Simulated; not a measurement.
# Angle-resolved view of the (111) face of CsCl-type NbRu (slab Nb5Ru6), part 2 of 2

How far below the vacuum do the levels of the (111) face of CsCl-type NbRu (slab Nb5Ru6) lie, and where along the normal do they sit?

DFT, PBEsol, plane-wave PAW, default files, scalar-relativistic (the session's first sound run).

So far. Step 2 (Bands by layer): The largest force component on a free atom is 0.005 eV/Å, so the atoms are at rest for these settings too. At the Fermi level the DOS is 12.32 states/eV a cell, and on the broadened curves Ru 4d holds 45 % of the total there.

## 3. With spin–orbit coupling

This step: DFT, PBEsol, plane-wave PAW, default files, with spin-orbit coupling.

Spin–orbit coupling splits and shifts levels of heavy atoms, so the bands are solved again with spinors.

Input file input.yaml:

```yaml
crystal:
  lattice:
    - [4.5028559826, 0.0, 0.0]
    - [2.2514279913, 3.8995876705, 0.0]
    - [0.0, 0.0, 23.1914162855]
  atoms:
    - { symbol: Ru, position: [0.3333333333, 0.3333333333, 0.6772561137] }
    - { symbol: Nb, position: [0.6666666667, 0.6666666667, 0.6546084652] }
    - { symbol: Ru, position: [0.0, 0.0, 0.6153817199] }
    - { symbol: Nb, position: [0.3333333333, 0.3333333333, 0.5775317565] }
    - { symbol: Ru, position: [0.6666666667, 0.6666666667, 0.539632837] }
    - { symbol: Nb, position: [0.0, 0.0, 0.5] }
    - { symbol: Ru, position: [0.3333333333, 0.3333333333, 0.460367163] }
    - { symbol: Nb, position: [0.6666666667, 0.6666666667, 0.4224682435] }
    - { symbol: Ru, position: [0.0, 0.0, 0.3846182801] }
    - { symbol: Nb, position: [0.3333333333, 0.3333333333, 0.3453915348] }
    - { symbol: Ru, position: [0.6666666667, 0.6666666667, 0.3227438863] }
kpoints:
  mp_grid: { grid: [12, 12, 1] }
  band_path:
    path:
      - [0.6666666666667, 0.3333333333333, 0.0]
      - [0.0, 0.0, 0.0]
      - [0.5, 0.0, 0.0]
      - [0.6666666666667, 0.3333333333333, 0.0]
    npoints: 20
scf:
  occupations: { method: fermi_dirac, width: 0.05 }
  n_extra_bands: 24
hamiltonian:
  xc: pbesol
  pseudopotentials: { kind: paw_fr }
output:
  forces: true
  write_potential: true
  volumetric_format: []
  fatbands: true
magnetization:
  noncollinear: true
  spin_orbit: true
```

Run with:

```bash
$ dft run input.yaml --threads 8 --pin off --max-ram 20480MiB --backend cpu --events-out ev --progress --plain --runs-dir out
```

The job ended after 13 min (8 threads of Arm Neoverse V1, shared host; peak memory 9.5 GiB; 1.7 h of CPU time).

This step gave:

```
free energy               : -57386.4290 eV
energy at zero smearing   : -57386.3776 eV
smearing term TS          : 0.1029 eV
work function, upper face : 4.440 eV
work function, lower face : 4.440 eV
```

Electronic bands along the path, in eV, zero at the Fermi level; # counts the bands kept:

| point | #57 | #58 | #59 | #60 | #61 | #62 | #63 | #64 |
| --- | --- | --- | --- | --- | --- | --- | --- | --- |
| K | -0.17 | -0.17 | -0.12 | -0.12 | 0.02 | 0.02 | 0.07 | 0.07 |
| halfway | -0.12 | -0.12 | 0.02 | 0.02 | 0.12 | 0.12 | 0.32 | 0.32 |
| Γ | -0.27 | -0.27 | -0.26 | -0.26 | 0.04 | 0.04 | 0.31 | 0.31 |
| halfway | -0.32 | -0.32 | 0.03 | 0.03 | 0.23 | 0.23 | 0.29 | 0.29 |
| M | -0.24 | -0.24 | -0.08 | -0.08 | 0.28 | 0.28 | 0.40 | 0.40 |
| halfway | -0.07 | -0.07 | 0.05 | 0.05 | 0.17 | 0.17 | 0.37 | 0.37 |
| K | -0.17 | -0.17 | -0.12 | -0.12 | 0.02 | 0.02 | 0.07 | 0.07 |

The two runs compared:

| quantity | this run | base run | difference |
| --- | --- | --- | --- |
| work function, upper face (eV) | 4.4399 | 4.4383 | 0.00160 |
| work function, lower face (eV) | 4.4399 | 4.4383 | 0.00160 |

Of the bands kept, 2 cross the Fermi level on this path (spinor bands, one electron each).

## 4. Spin texture

Spinor states on a small grid round the zone centre. With an inversion centre and no moments every level is a pair of opposite spins, so no net spin is expected.

Edit input.yaml of step 3 so:

```diff
@@ -21,7 +21,12 @@
     path:
-      - [0.6666666666667, 0.3333333333333, 0.0]
-      - [0.0, 0.0, 0.0]
-      - [0.5, 0.0, 0.0]
-      - [0.6666666666667, 0.3333333333333, 0.0]
-    npoints: 20
+      - [-0.1074978, -0.1468447, 0.0]
+      - [-0.0806233, -0.1334075, 0.0]
+      - [-0.0537489, -0.1199702, 0.0]
+      - [-0.0268744, -0.106533, 0.0]
+      - [0.0, -0.0930958, 0.0]
+      - [0.0268744, -0.0796586, 0.0]
+      # [... 73 more points ...]
+      - [0.0806233, 0.1334075, 0.0]
+      - [0.1074978, 0.1468447, 0.0]
+    npoints: 1
 scf:
```

Elapsed: 16 min, on 8 threads; peak memory 10 GiB; 2.1 h of CPU time.

The spin that the program lists for each member of a degenerate pair is arbitrary, and the pair's sum vanishes, so no texture is drawn.

## 5. Other settings: scf.initial_density.chi_scale = 0.0 and accuracy = "medium"

This step: DFT, PBEsol, plane-wave PAW, default files, scalar-relativistic; changed: scf.initial_density.chi_scale = 0.0, accuracy = "medium".

Some settings are changed to see whether the read-outs move.

Edit input.yaml of step 4 so:

```diff
@@ -19,20 +19,9 @@
   mp_grid: { grid: [12, 12, 1] }
-  band_path:
-    path:
-      - [-0.1074978, -0.1468447, 0.0]
-      - [-0.0806233, -0.1334075, 0.0]
-      - [-0.0537489, -0.1199702, 0.0]
-      - [-0.0268744, -0.106533, 0.0]
-      - [0.0, -0.0930958, 0.0]
-      - [0.0268744, -0.0796586, 0.0]
-      # [... 73 more points ...]
-      - [0.0806233, 0.1334075, 0.0]
-      - [0.1074978, 0.1468447, 0.0]
-    npoints: 1
 scf:
   occupations: { method: fermi_dirac, width: 0.05 }
-  n_extra_bands: 24
+  n_extra_bands: 12
+  initial_density: { chi_scale: 0.0 }
 hamiltonian:
   xc: pbesol
-  pseudopotentials: { kind: paw_fr }
+  pseudopotentials: { kind: paw }
 output:
@@ -41,5 +30,7 @@
   volumetric_format: []
-  fatbands: true
-magnetization:
-  noncollinear: true
-  spin_orbit: true
+  dos:
+    projected: true
+    de: 0.05
+    e_range: [-30, 12]
+    method: { smearing: { sigma: 0.15, scheme: gaussian } }
+accuracy: medium
```

Run time: 12 s. Hardware: 8 threads; peak memory 2 GiB.

Numbers from this step:

```
free energy               : -57372.2510 eV
energy at zero smearing   : -57372.1998 eV
smearing term TS          : 0.1025 eV
work function, upper face : 4.439 eV
work function, lower face : 4.439 eV
```

The DOS has structure finer than the step of the table below, so its rows give means over 0.5 eV, whole bins alone (the curve runs from -8.93 to 0.975 eV). Peaks (eV: height): total -4.62: 14.9, -3.62: 23.6, -2.52: 21.9, -1.62: 15.4; Ru 4d -4.42: 7.72, -3.62: 14.6, -2.52: 14.8, -1.62: 10.6; Nb 4d -4.62: 5.18, -3.62: 7.52, -2.52: 5.26; Ru 5s -4.83: 1.39, -3.73: 0.814, -2.42: 0.999, 0.07: 1.09; Nb 5s -4.83: 1.31, -2.42: 0.509, -0.42: 1.27.

* holds the states left over by the projection beside any projected weight of its own, shared among the starred shells. Table of DOS by E, zero at the Fermi level; means over each step; values in states/eV/cell:

```csv
E (eV),total,Ru 4d,Nb 4d,Ru 5s,Nb 5s,Nb 5p*,Ru 5p*
-8.0,0,0,0,0,0,0,0
-7.5,0.00535,1.7e-5,2.1e-5,0.00220,0.00306,3.6e-5,2.2e-5
-7.0,0.361,0.00160,0.00205,0.149,0.204,0.00330,0.00191
-6.5,0.592,0.00673,0.00821,0.243,0.321,0.00878,0.00466
-6.0,0.963,0.0407,0.0447,0.382,0.468,0.0181,0.00933
-5.5,4.30,1.35,1.22,0.826,0.829,0.0474,0.0240
-5.0,10.7,4.69,3.57,1.20,1.14,0.0996,0.0540
-4.5,13.9,7.23,4.74,0.847,0.932,0.120,0.0801
-4.0,12.6,7.28,3.93,0.500,0.711,0.0980,0.0857
-3.5,20.5,12.8,6.55,0.544,0.399,0.151,0.132
-3.0,14.2,9.29,3.98,0.364,0.300,0.126,0.101
-2.5,19.8,13.3,4.82,0.858,0.449,0.238,0.175
-2.0,12.9,8.38,3.03,0.746,0.351,0.212,0.173
-1.5,13.5,9.52,2.56,0.599,0.385,0.206,0.178
-1.0,7.34,5.64,0.916,0.304,0.294,0.0948,0.0860
-0.5,8.71,4.76,2.43,0.406,0.849,0.123,0.147
0.0,12.0,5.55,4.84,0.808,0.367,0.190,0.223
0.5,13.9,5.53,7.15,0.530,0.251,0.197,0.246
```

Side by side:

```
                      quantity  this run  base run  difference
work function, upper face (eV)    4.4385    4.4383      2.0e-4
work function, lower face (eV)    4.4385    4.4383      2.0e-4
```

The work function move by 0.00 eV at most against the base run, and the converged energy is the same to the last digits.

## 6. What came out

| Quantity | Value |
| --- | --- |
| work function | 4.44 eV |
| Ru 4d centre of the filled part above −10 eV, from the plotted curve, middle | -3.15 eV |
| Ru 4d centre of the filled part above −10 eV, from the plotted curve, layer 3 | -2.69 eV |
| Ru 4d centre of the filled part above −10 eV, from the plotted curve, layer 1 | -2.34 eV |
| Nb 4d centre of the filled part above −10 eV, from the plotted curve, middle | -3.08 eV |

**Reading.** The Fermi level of the (111) face of CsCl-type NbRu (slab Nb5Ru6) lies 4.44 eV below the vacuum. Only the strongest levels a point were stored, too few to count surface states. In the main run, from 1486.7 eV towards hard X-rays the Ru 5s share grows by 17 points, as its cross section falls more slowly with photon energy than those of the shells it gains on. With spin-orbit coupling on, the work function stays within 0.02 eV. Small or evenly spaced maxima in the DOS and spectra can be ripples of the k-mesh or the slab's few quantum-well levels. The slab's own atoms span 8.2 Å, so bulk bands appear as a few quantum-well levels, and states of the two faces can mix.

[Logs are printed without paths, hosts, clocks, repeated set-up lines and the standing remarks that a program may print on its own settings, such as how far it seeks lower states.]

[Hosts, paths, dates, database ids (printed as entryN), source tags and the programs' standing remarks are cut or masked in the printed files.]

[Maps of the electrostatic potential energy from the program leave out the sawtooth potential of an applied field or a dipole correction, so their vacuum need not be flat; work functions include it.]
